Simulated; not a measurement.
# YOF (R-3m): H_i (bond centre, by O), q = +1

Aim: the structure, spin and electronic states of H_i (bond centre, by O) in YOF (R-3m) with charge +1. The model is a cell of 36 host atoms with 1 H put in.

Main program and level: unnamed code; plane-wave PAW DFT, PBEsol and LDA; relaxation and single points of a defect supercell at fixed charge in a uniform background.

This is a report of a sequence of runs, with most program output left out.

**1. Set-up**

The cell holds 37 atoms: 12 Y, 12 O, 12 F and 1 H. Cell: a = 7.548 Å, b = 11.323 Å, c = 6.641 Å, α = 73.5°, β = 73.5°, γ = 60.0°. It derives from YOF (space group R-3m). Nearest the centre at fractional (0.280, 0.520, 0.819): H37 at 0.00 Å, Y8 at 1.12 Å, O9 at 1.13 Å, O10 at 2.26 Å, F30 at 2.30 Å, F18 at 2.30 Å, Y7 at 2.76 Å, Y2 at 2.90 Å. The cell carries charge +1.

Coordinates:

```xyz
37
Lattice="-3.7742 6.5371 0.0000 -11.3226 0.0000 0.0000 -1.8871 1.0895 6.2730" Properties=species:S:1:pos:R:3 pbc="T T T"
Y    -1.8871    1.0895    1.4039
Y    -5.6613    3.2685    4.8691
O    -3.7742    2.1790    5.4236
O    -3.7742    2.1790    0.8494
F    -5.6613    3.2685    2.4492
F    -1.8871    1.0895    3.8238
Y    -5.6613    1.0895    1.4039
Y    -9.4355    3.2685    4.8691
O    -7.5484    2.1790    5.4236
O    -7.5484    2.1790    0.8494
F    -9.4355    3.2685    2.4492
F    -5.6613    1.0895    3.8238
Y    -9.4355    1.0895    1.4039
Y   -13.2096    3.2685    4.8691
O   -11.3226    2.1790    5.4236
O   -11.3226    2.1790    0.8494
F   -13.2096    3.2685    2.4492
F    -9.4355    1.0895    3.8238
Y    -3.7742    4.3581    1.4039
Y    -7.5484    6.5371    4.8691
O    -5.6613    5.4476    5.4236
O    -5.6613    5.4476    0.8494
F    -7.5484    6.5371    2.4492
F    -3.7742    4.3581    3.8238
Y    -7.5484    4.3581    1.4039
Y   -11.3226    6.5371    4.8691
O    -9.4355    5.4476    5.4236
O    -9.4355    5.4476    0.8494
F   -11.3226    6.5371    2.4492
F    -7.5484    4.3581    3.8238
Y   -11.3226    4.3581    1.4039
Y   -15.0967    6.5371    4.8691
O   -13.2096    5.4476    5.4236
O   -13.2096    5.4476    0.8494
F   -15.0967    6.5371    2.4492
F   -11.3226    4.3581    3.8238
H    -8.4919    2.7238    5.1401
```

Known beforehand: the electronic dielectric constant, (3.57, 3.57, 3.31), and the static one, (13.25, 13.25, 12.58), computed on the host (DFPT, PBEsol).

The cell's shortest repeat is 6.6 Å.

**2. Geometry, PBEsol**

Each atom starts 0.05 Å or so off its site in a random direction. Forces are taken at the zone centre alone. The cell holds 1 electron fewer than the neutral one, with a uniform background that keeps it neutral on the whole.

File qp1.relax/input.yaml:

```yaml
crystal:
  lattice:
    - [-3.7741852, 6.53708052, 0.0]
    - [-11.32255559, 0.0, 0.0]
    - [-1.8870926, 1.08951342, 6.27299346]
  atoms:
    - { symbol: "Y", position: [0.12936744, 0.08624496, 0.22379538] }
    - { symbol: "Y", position: [0.37063256, 0.24708838, 0.77620462] }
    - { symbol: O, position: [0.1892345, 0.12615633, 0.86459301] }
    - { symbol: O, position: [0.3107655, 0.207177, 0.13540699] }
    - { symbol: F, position: [0.43492758, 0.28995172, 0.3904345] }
    - { symbol: F, position: [0.06507242, 0.04338161, 0.6095655] }
    - { symbol: "Y", position: [0.12936744, 0.41957829, 0.22379538] }
    - { symbol: "Y", position: [0.37063256, 0.58042171, 0.77620462] }
    - { symbol: O, position: [0.1892345, 0.45948967, 0.86459301] }
    - { symbol: O, position: [0.3107655, 0.54051033, 0.13540699] }
    - { symbol: F, position: [0.43492758, 0.62328506, 0.3904345] }
    - { symbol: F, position: [0.06507242, 0.37671494, 0.6095655] }
    - { symbol: "Y", position: [0.12936744, 0.75291162, 0.22379538] }
    - { symbol: "Y", position: [0.37063256, 0.91375504, 0.77620462] }
    - { symbol: O, position: [0.1892345, 0.792823, 0.86459301] }
    - { symbol: O, position: [0.3107655, 0.87384367, 0.13540699] }
    - { symbol: F, position: [0.43492758, 0.95661839, 0.3904345] }
    - { symbol: F, position: [0.06507242, 0.71004828, 0.6095655] }
    - { symbol: "Y", position: [0.62936744, 0.08624496, 0.22379538] }
    - { symbol: "Y", position: [0.87063256, 0.24708838, 0.77620462] }
    - { symbol: O, position: [0.6892345, 0.12615633, 0.86459301] }
    - { symbol: O, position: [0.8107655, 0.207177, 0.13540699] }
    - { symbol: F, position: [0.93492758, 0.28995172, 0.3904345] }
    - { symbol: F, position: [0.56507242, 0.04338161, 0.6095655] }
    - { symbol: "Y", position: [0.62936744, 0.41957829, 0.22379538] }
    - { symbol: "Y", position: [0.87063256, 0.58042171, 0.77620462] }
    - { symbol: O, position: [0.6892345, 0.45948967, 0.86459301] }
    - { symbol: O, position: [0.8107655, 0.54051033, 0.13540699] }
    - { symbol: F, position: [0.93492758, 0.62328506, 0.3904345] }
    - { symbol: F, position: [0.56507242, 0.37671494, 0.6095655] }
    - { symbol: "Y", position: [0.62936744, 0.75291162, 0.22379538] }
    - { symbol: "Y", position: [0.87063256, 0.91375504, 0.77620462] }
    - { symbol: O, position: [0.6892345, 0.792823, 0.86459301] }
    - { symbol: O, position: [0.8107655, 0.87384367, 0.13540699] }
    - { symbol: F, position: [0.93492758, 0.95661839, 0.3904345] }
    - { symbol: F, position: [0.56507242, 0.71004828, 0.6095655] }
    - { symbol: H, position: [0.280101, 0.520067, 0.819394] }
  host:
    repeats: [2, 3, 1]
    atoms:
      - { symbol: "Y", position: [0.25873487, 0.25873487, 0.22379538] }
      - { symbol: "Y", position: [0.74126513, 0.74126513, 0.77620462] }
      - { symbol: O, position: [0.378469, 0.378469, 0.86459301] }
      - { symbol: O, position: [0.621531, 0.621531, 0.13540699] }
      - { symbol: F, position: [0.86985517, 0.86985517, 0.3904345] }
      - { symbol: F, position: [0.13014483, 0.13014483, 0.6095655] }
total_charge: 1
basis:
  ecutwfc: 420
  xc_grid: 2
hamiltonian:
  xc: pbesol
kpoints:
  mp_grid: { grid: [1, 1, 1] }
scf:
  occupations: { method: fixed }
  max_iter: 80
output:
  forces: true
  charged_corrections:
    epsilon: [3.57, 3.57, 3.31]
    static_epsilon: [13.25, 13.25, 12.58]
    defect_position: [0.280101, 0.520067, 0.819394]
relax:
  f_tol: 0.03
  max_steps: 80
  random_displacement: { amplitude: 0.05, seed: 5824 }
checkpoint:
  write: "../qp1.relax.run"
  compress: false
  write_wavefunctions: true
  write_every: 100000
```

The run is started by

```
$ dft run input.yaml --threads 2 --pin off --max-ram 3768MiB --backend cpu --events-out ev --progress --plain --runs-dir out
```

Elapsed: 51 s, on 2 threads of Arm Neoverse V2, shared host; peak memory 0.61 GiB; 98 s of CPU time.

The steps of the relaxation:

```csv
step,energy less that of the first step (eV),largest force component (eV/Å)
1,0.0000,27.7150
2,-6.5905,11.4773
3,-8.6452,2.6313
4,-9.2955,0.9069
5,-9.5460,0.7700
6,-9.7214,0.8042
7,-9.8699,1.0691
8,-10.1116,0.9498
9,-10.2273,1.5669
10,-10.2600,1.0363
11,-10.3288,0.6711
12,-10.3416,0.2799
13,-10.3487,0.0265
14,-10.3487,0.0269
```

The atoms that moved most (Å, from the sites as typed, ahead of the random displacement, the mean shift of all atoms taken out):

```csv
atom,dx,dy,dz,length
H37,0.950,-0.543,-0.942,1.444
O9,0.000,0.009,-0.245,0.245
Y8,-0.142,0.062,0.031,0.158
Y2,0.095,0.116,0.031,0.153
Y26,-0.067,-0.130,0.032,0.149
Y7,-0.007,0.013,0.140,0.141
O4,-0.093,-0.017,-0.005,0.094
F29,-0.037,0.033,0.075,0.090
```

The relaxed structure:

```xyz
37
Lattice="-3.7742 6.5371 0.0000 -11.3226 0.0000 0.0000 -1.8871 1.0895 6.2730" Properties=species:S:1:pos:R:3 pbc="T T T"
Y    -1.9092    1.1047    1.4434
Y    -5.5710    3.3873    4.8978
O    -3.7987    2.2034    5.4599
O    -3.8719    2.1654    0.8420
F    -5.7194    3.2918    2.5150
F    -1.9132    1.1040    3.8562
Y    -5.6729    1.1059    1.5413
Y    -9.5825    3.3335    4.8974
O    -7.5536    2.1912    5.1759
O    -7.5221    2.1558    0.8400
F    -9.4342    3.3034    2.4558
F    -5.6693    1.1007    3.8288
Y    -9.4574    1.1050    1.4386
Y   -13.2729    3.2505    4.9059
O   -11.3682    2.2200    5.4643
O   -11.3621    2.1853    0.8932
F   -13.2735    3.2789    2.4602
F    -9.4702    1.1224    3.8621
Y    -3.7845    4.3945    1.4303
Y    -7.5892    6.5457    4.9035
O    -5.6606    5.5016    5.4598
O    -5.6979    5.4482    0.8715
F    -7.5765    6.5449    2.4838
F    -3.7864    4.3810    3.8517
Y    -7.5569    4.3921    1.4361
Y   -11.3942    6.4102    4.8983
O    -9.4911    5.4636    5.4577
O    -9.4840    5.5221    0.8459
F   -11.3649    6.5727    2.5214
F    -7.5732    4.3871    3.8765
Y   -11.3548    4.3701    1.4158
Y   -15.1308    6.5820    4.8942
O   -13.2486    5.4386    5.4490
O   -13.2296    5.4686    0.8783
F   -15.1357    6.5493    2.4719
F   -11.3555    4.3487    3.8323
H    -7.5469    2.1836    4.1950
```

The largest force component ends at 0.0269 eV/Å, within the tolerance of 0.03 eV/Å. The energy fell by 10.35 eV, counted from the randomly displaced start.

Neighbours of H37 at the end:

```csv
atom,distance (Å)
O9,0.981
F12,2.198
F18,2.222
F30,2.227
Y26,2.416
Y2,2.418
Y8,2.441
F5,2.718
F29,2.723
```

**3. Single point**

Defect states can disperse in a cell of this size, so the energy is taken again at a 2×2×2 shifted mesh, on the relaxed structure. This run also reports how far each state near the gap is spread.

The sampling is now a 2×2×2 shifted mesh.

File qp1.point/input.yaml:

```yaml
crystal:
  checkpoint: "../qp1.relax.run"
  host: checkpoint
total_charge: 1
basis:
  ecutwfc: 420
  xc_grid: 2
hamiltonian:
  xc: pbesol
kpoints:
  mp_grid: { grid: [2, 2, 2], shift: [0.5, 0.5, 0.5] }
scf:
  occupations: { method: fermi_dirac, width: 0.01 }
  max_iter: 80
output:
  forces: true
  eigenvalues: true
  charged_corrections:
    epsilon: [3.57, 3.57, 3.31]
    static_epsilon: [13.25, 13.25, 12.58]
    defect_position: [0.280101, 0.520067, 0.819394]
  eigenstates: { localisation: true }
  populations: true
  band_densities: [{ bands: [v1, v1] }, { bands: [c1, c1] }]
  write_density: true
  write_potential: true
  volumetric_format: npy
checkpoint:
  read: "../qp1.relax.run"
  write: "../qp1.point.run"
  compress: false
  write_wavefunctions: false
  write_every: 100000
```

Wall time 47 s (2 threads); peak memory 1.2 GiB; 93 s of CPU time.

Under PBEsol at a 2×2×2 shifted mesh the largest force component on this structure is 0.16 eV/Å, so it isn't at rest in these settings.

States next to the filling edge at the first k-point, on the run's own zero (eigenstates.tsv). The participation number counts the atoms that a state is spread over, of 37; bands count from 0.

```csv
spin,band,energy (eV),occupation,participation,largest share on,share
both,138,7.939,2.00,13.0,O34,0.14
both,139,8.002,2.00,13.1,O3,0.13
both,140,8.040,2.00,10.2,O34,0.16
both,141,8.084,2.00,12.8,O16,0.13
both,142,8.114,2.00,7.8,O16,0.27
both,143,8.258,2.00,11.3,O16,0.17
both,144,13.485,0.00,27.5,Y8,0.06
both,145,13.841,0.00,27.3,Y26,0.06
both,146,13.922,0.00,28.9,Y7,0.07
both,147,14.027,0.00,24.2,H37,0.09
both,148,14.109,0.00,26.6,Y7,0.08
```

Under PBEsol at the first k-point of a 2×2×2 shifted mesh, the highest filled state is spread over 11 of 37 atoms, and the lowest empty one, 5.23 eV above it, is spread over 28 of 37 atoms.

Löwdin populations of the atoms near the centre, and their excess over far atoms of the same element, which can also hold differences between inequivalent host sites (the log counts sites from 0):

```csv
atom,distance from the centre (Å),electrons,excess
O9,1.08,6.621,-0.012
Y8,1.27,9.821,0.020
H37,1.44,0.630,-
O10,2.24,6.655,0.022
F18,2.27,7.447,0.018
F30,2.28,7.452,0.023
Y7,2.88,9.776,-0.025
F11,2.90,7.441,0.012
```

Smooth density of the highest filled band in the ab plane at fractional z = 0.819, through the centre, with atoms of Y and O within 0.45 Å of it.

Ten steps, logarithmic in the rise over the least value, from '0' (0.00 × 1e-2 Å⁻³) to '9' (9.27 × 1e-2 Å⁻³), each cell a mean:
```
000002222101100011100
123323423323332122121
245654223125665421331
257887523325798752242
147998741003688986211
035898742001367997410
013567642100134676420
000123432100012333210
000002210000000001220
000002421111111111332
011211113223333421321
014542013204676753231
013665200103688885200
001355310001367776410
000123210000124444310
000000000000001111110
011001112100100121110
133311322202332122120
256653121204676421110
257997411104699852000
247888641002579874200
125799752101358996310
012467652100135786420
000124431000012455320
```
Columns run along a (7.5 Å), rows up along b (11.3 Å). Atoms in or near the plane, at fractional coordinates: Y at (0.39, 0.23), O at (0.19, 0.13), Y at (0.38, 0.59), O at (0.20, 0.46), Y at (0.37, 0.92), O at (0.19, 0.79), Y at (0.87, 0.25), O at (0.70, 0.12), Y at (0.85, 0.59), O at (0.69, 0.46), Y at (0.88, 0.91), O at (0.69, 0.80).

Smooth density of the lowest empty band in the ab plane at fractional z = 0.819, through the centre, with atoms of Y and O within 0.45 Å of it.

Ten steps, logarithmic in the rise over the least value, from '_' (0.08 × 1e-2 Å⁻³) to '@' (4.65 × 1e-2 Å⁻³), each cell a mean:
```
++====++**##**++####**++++++**####**##%%**
**==--==**##**++######++----++##%%****####
****==..==**++++##****++--..++****++******
**######++**++**%%%%**++++++##%%##**######
++++##%%**##++==**####++==####@@##**++****
==--::==**##++__++**##**==--####++::::--==
==----::==**++--++########++==****++----==
======++****++**##%%%%%%%%%%%%##**##**++++
======++**####**@@@@%%%%##%%@@@@%%##%%##**
==------++**##**%%@@%%##****##@@@@##******
==--....--====++####**++--..--++****##++==
--::::::::----==##%%##**++********##%%##++
==::::==++==..--++****++==++####++==******
==--....==--__..--==++==::::##@@##--::==++
====--::..____::--======--::==####**----==
==========--::--============++********++==
++====++****====****++======**####****##**
++==::--++####++**##**++----++##%%**++####
**++--__==****++++******==__--++**++******
++******++**++**%%%%******++++******##%%##
++==**##****++==##%%##++++****####++++**##
++--..==++**--..==**##**--::****++::::==++
====--::--++==::==++****++==::==++--::--==
======++++++++++++************++==++++++++
```
Columns run along a (7.5 Å), rows up along b (11.3 Å). Atoms in or near the plane, at fractional coordinates: Y at (0.39, 0.23), O at (0.19, 0.13), Y at (0.38, 0.59), O at (0.20, 0.46), Y at (0.37, 0.92), O at (0.19, 0.79), Y at (0.87, 0.25), O at (0.70, 0.12), Y at (0.85, 0.59), O at (0.69, 0.46), Y at (0.88, 0.91), O at (0.69, 0.80).

Valence density in the ab plane at fractional z = 0.819, through the centre, with atoms of Y and O within 0.45 Å of it. It is the smooth field of the valence electrons, not physical close to the nuclei.

Ten even steps from '0' (0.1 e/Å³) to '9' (6.8 e/Å³), each cell a mean:
```
000001332000000023210
000001454200000024541
000000245310000013553
001331012210123200222
001474100000036620000
000134100000002420000
000001000000000110000
000000100000000010000
000001332100000134210
000001355310000145530
000000134410000013441
002441001210123201111
002795100000026620000
000266200000002420000
000001100000000000000
000000000000000000000
000000121000000023210
000001344200000035531
000000245410000013542
001321023320023101221
001474100100026620000
000144100000003530000
000001000000000110000
000000100000000000000
```
Columns run along a (7.5 Å), rows up along b (11.3 Å). Atoms in or near the plane, at fractional coordinates: Y at (0.39, 0.23), O at (0.19, 0.13), Y at (0.38, 0.59), O at (0.20, 0.46), Y at (0.37, 0.92), O at (0.19, 0.79), Y at (0.87, 0.25), O at (0.70, 0.12), Y at (0.85, 0.59), O at (0.69, 0.46), Y at (0.88, 0.91), O at (0.69, 0.80).

**4. Single point on the relaxed structure, LDA**

LDA on the same structure is run to see how far the result rests on the functional, though not on the errors that semilocal functionals share; the sampling changes too, to the zone centre alone, so differences hold both changes. This run also reports how far each state near the gap is spread.

The sampling is now the zone centre alone.

qp1.lda/input.yaml, as its differences from qp1.point/input.yaml of step 3:

```diff
@@ -8,5 +8,5 @@
 hamiltonian:
-  xc: pbesol
+  xc: lda
 kpoints:
-  mp_grid: { grid: [2, 2, 2], shift: [0.5, 0.5, 0.5] }
+  mp_grid: { grid: [1, 1, 1] }
 scf:
@@ -28,4 +28,3 @@
 checkpoint:
-  read: "../qp1.relax.run"
-  write: "../qp1.point.run"
+  write: "../qp1.lda.run"
   compress: false
```

Elapsed: 6 s, on 2 threads; peak memory 0.56 GiB; 11 s of CPU time.

Under LDA at the zone centre alone the largest force component on this structure is 0.08 eV/Å.

Under LDA at the zone centre alone, the highest filled state is spread over 9 of 37 atoms, and the lowest empty one, 5.23 eV above it, is spread over 23 of 37 atoms.

Smooth density of the highest filled band in the ab plane at fractional z = 0.819, through the centre, with atoms of Y and O within 0.45 Å of it.

Values in Å⁻³, 13 rows by 16 columns, each cell a mean:
```
0.00 0.00 0.00 0.00 0.00 0.00 0.00 0.00 0.00 0.00 0.00 0.00 0.00 0.00 0.00 0.00
0.00 0.01 0.01 0.00 0.00 0.00 0.01 0.00 0.01 0.02 0.02 0.00 0.00 0.00 0.01 0.01
0.00 0.01 0.05 0.02 0.02 0.01 0.00 0.00 0.00 0.02 0.06 0.03 0.05 0.01 0.00 0.00
0.00 0.00 0.00 0.00 0.01 0.01 0.00 0.00 0.00 0.00 0.00 0.00 0.02 0.01 0.00 0.00
0.00 0.00 0.00 0.00 0.00 0.00 0.00 0.00 0.00 0.00 0.00 0.00 0.00 0.00 0.00 0.00
0.00 0.00 0.00 0.00 0.00 0.00 0.00 0.00 0.00 0.00 0.00 0.00 0.00 0.00 0.00 0.00
0.00 0.00 0.00 0.01 0.00 0.00 0.00 0.00 0.00 0.01 0.01 0.02 0.01 0.00 0.00 0.00
0.00 0.00 0.00 0.00 0.00 0.00 0.00 0.00 0.00 0.00 0.01 0.01 0.00 0.00 0.00 0.00
0.00 0.00 0.00 0.00 0.00 0.00 0.00 0.00 0.00 0.00 0.00 0.00 0.00 0.00 0.00 0.00
0.00 0.01 0.01 0.01 0.00 0.00 0.00 0.00 0.00 0.01 0.01 0.00 0.00 0.00 0.00 0.00
0.00 0.03 0.12 0.13 0.02 0.00 0.00 0.00 0.00 0.04 0.15 0.13 0.02 0.00 0.00 0.00
0.00 0.00 0.02 0.09 0.05 0.01 0.00 0.00 0.00 0.00 0.02 0.08 0.05 0.01 0.00 0.00
0.00 0.00 0.00 0.02 0.04 0.02 0.00 0.00 0.00 0.00 0.00 0.02 0.04 0.02 0.00 0.00
```
Columns run along a (7.5 Å), rows up along b (11.3 Å). Atoms in or near the plane, at fractional coordinates: Y at (0.39, 0.23), O at (0.19, 0.13), Y at (0.38, 0.59), O at (0.20, 0.46), Y at (0.37, 0.92), O at (0.19, 0.79), Y at (0.87, 0.25), O at (0.70, 0.12), Y at (0.85, 0.59), O at (0.69, 0.46), Y at (0.88, 0.91), O at (0.69, 0.80).

From the caveats of place-levels on the PBEsol run of this state at a 2×2×2 shifted mesh, each cut to its opening words:

- charge +1: how wide its charge is, is not read beside other atoms or cores, and a band state would take no correction
- charge +1: its displacements don't fall off away from the defect: farther atoms stand 0.023 Å off the host's places

**5. Results**

```yaml
charge: +1
total_moment: none, the run has no spin polarisation
energy_gained_in_the_first_finished_relaxation_of_this_state_as_set_up: 10.35 eV, from the start as set up
largest_displacement_from_the_places_given_at_the_start_pbesol: 1.44 Å
neighbours_of_h37_pbesol: O 0.98, F 2.20, F 2.22, F 2.23, Y 2.42, Y 2.42, Y 2.44 Å
correction_by_place_levels_image_charge_and_alignment_pbesol: 0.20 eV
highest_filled_state_at_the_first_k_point_pbesol_2x2x2_shifted_mesh: spread over 11 of 37 atoms
lowest_empty_state_at_the_first_k_point_pbesol_2x2x2_shifted_mesh: 5.23 eV above it, spread over 28 of 37 atoms
highest_filled_state_at_the_first_k_point_lda_zone_centre_alone: spread over 9 of 37 atoms
lowest_empty_state_at_the_first_k_point_lda_zone_centre_alone: 5.23 eV above it, spread over 23 of 37 atoms
```

At charge +1 the cell relaxes by 10.35 eV from its start (a figure that depends in part on that start) in its first finished relaxation; after the last one (PBEsol) atoms stand up to 1.44 Å from the places given at the start; at the first k-point (PBEsol, 2×2×2 shifted mesh) the highest filled state is spread over 11 of 37 atoms and the lowest empty one lies 5.23 eV above it. place-levels (PBEsol) holds charge +1 at 0 μB, and puts (+1/0) at 4.53 eV above the valence top, with a gap of 4.95 eV. The energy fell by 10.349 eV from the randomly displaced start; against the sites as typed, H37 ends farthest off, by 1.44 Å, once the mean shift is taken out. H37 ends 1.44 Å from where it was put, so the defect's name tells the start alone. Under PBEsol at a 2×2×2 shifted mesh the largest force component on this structure is 0.16 eV/Å, so it isn't at rest in these settings. Keep in mind (PBEsol results): the images are only 6.6 Å apart; PBEsol makes the gap too small and tends to spread out bound carriers; force components of up to 0.16 eV/Å remain in a run at the final settings.

[Logs are printed without paths, hosts, clocks, repeated set-up lines and the standing remarks that a program may print on its own settings, such as how far it seeks lower states.]

[Hosts, paths, dates, database ids (printed as entryN), source tags and the programs' standing remarks are cut or masked in the printed files.]

[A defect's name tells the site on which it was built; relaxed atoms can leave that site.]

[For some hosts the program warned that the k-mesh of the response run may be too coarse for force constants and the static dielectric constant; such warnings are not shown here.]
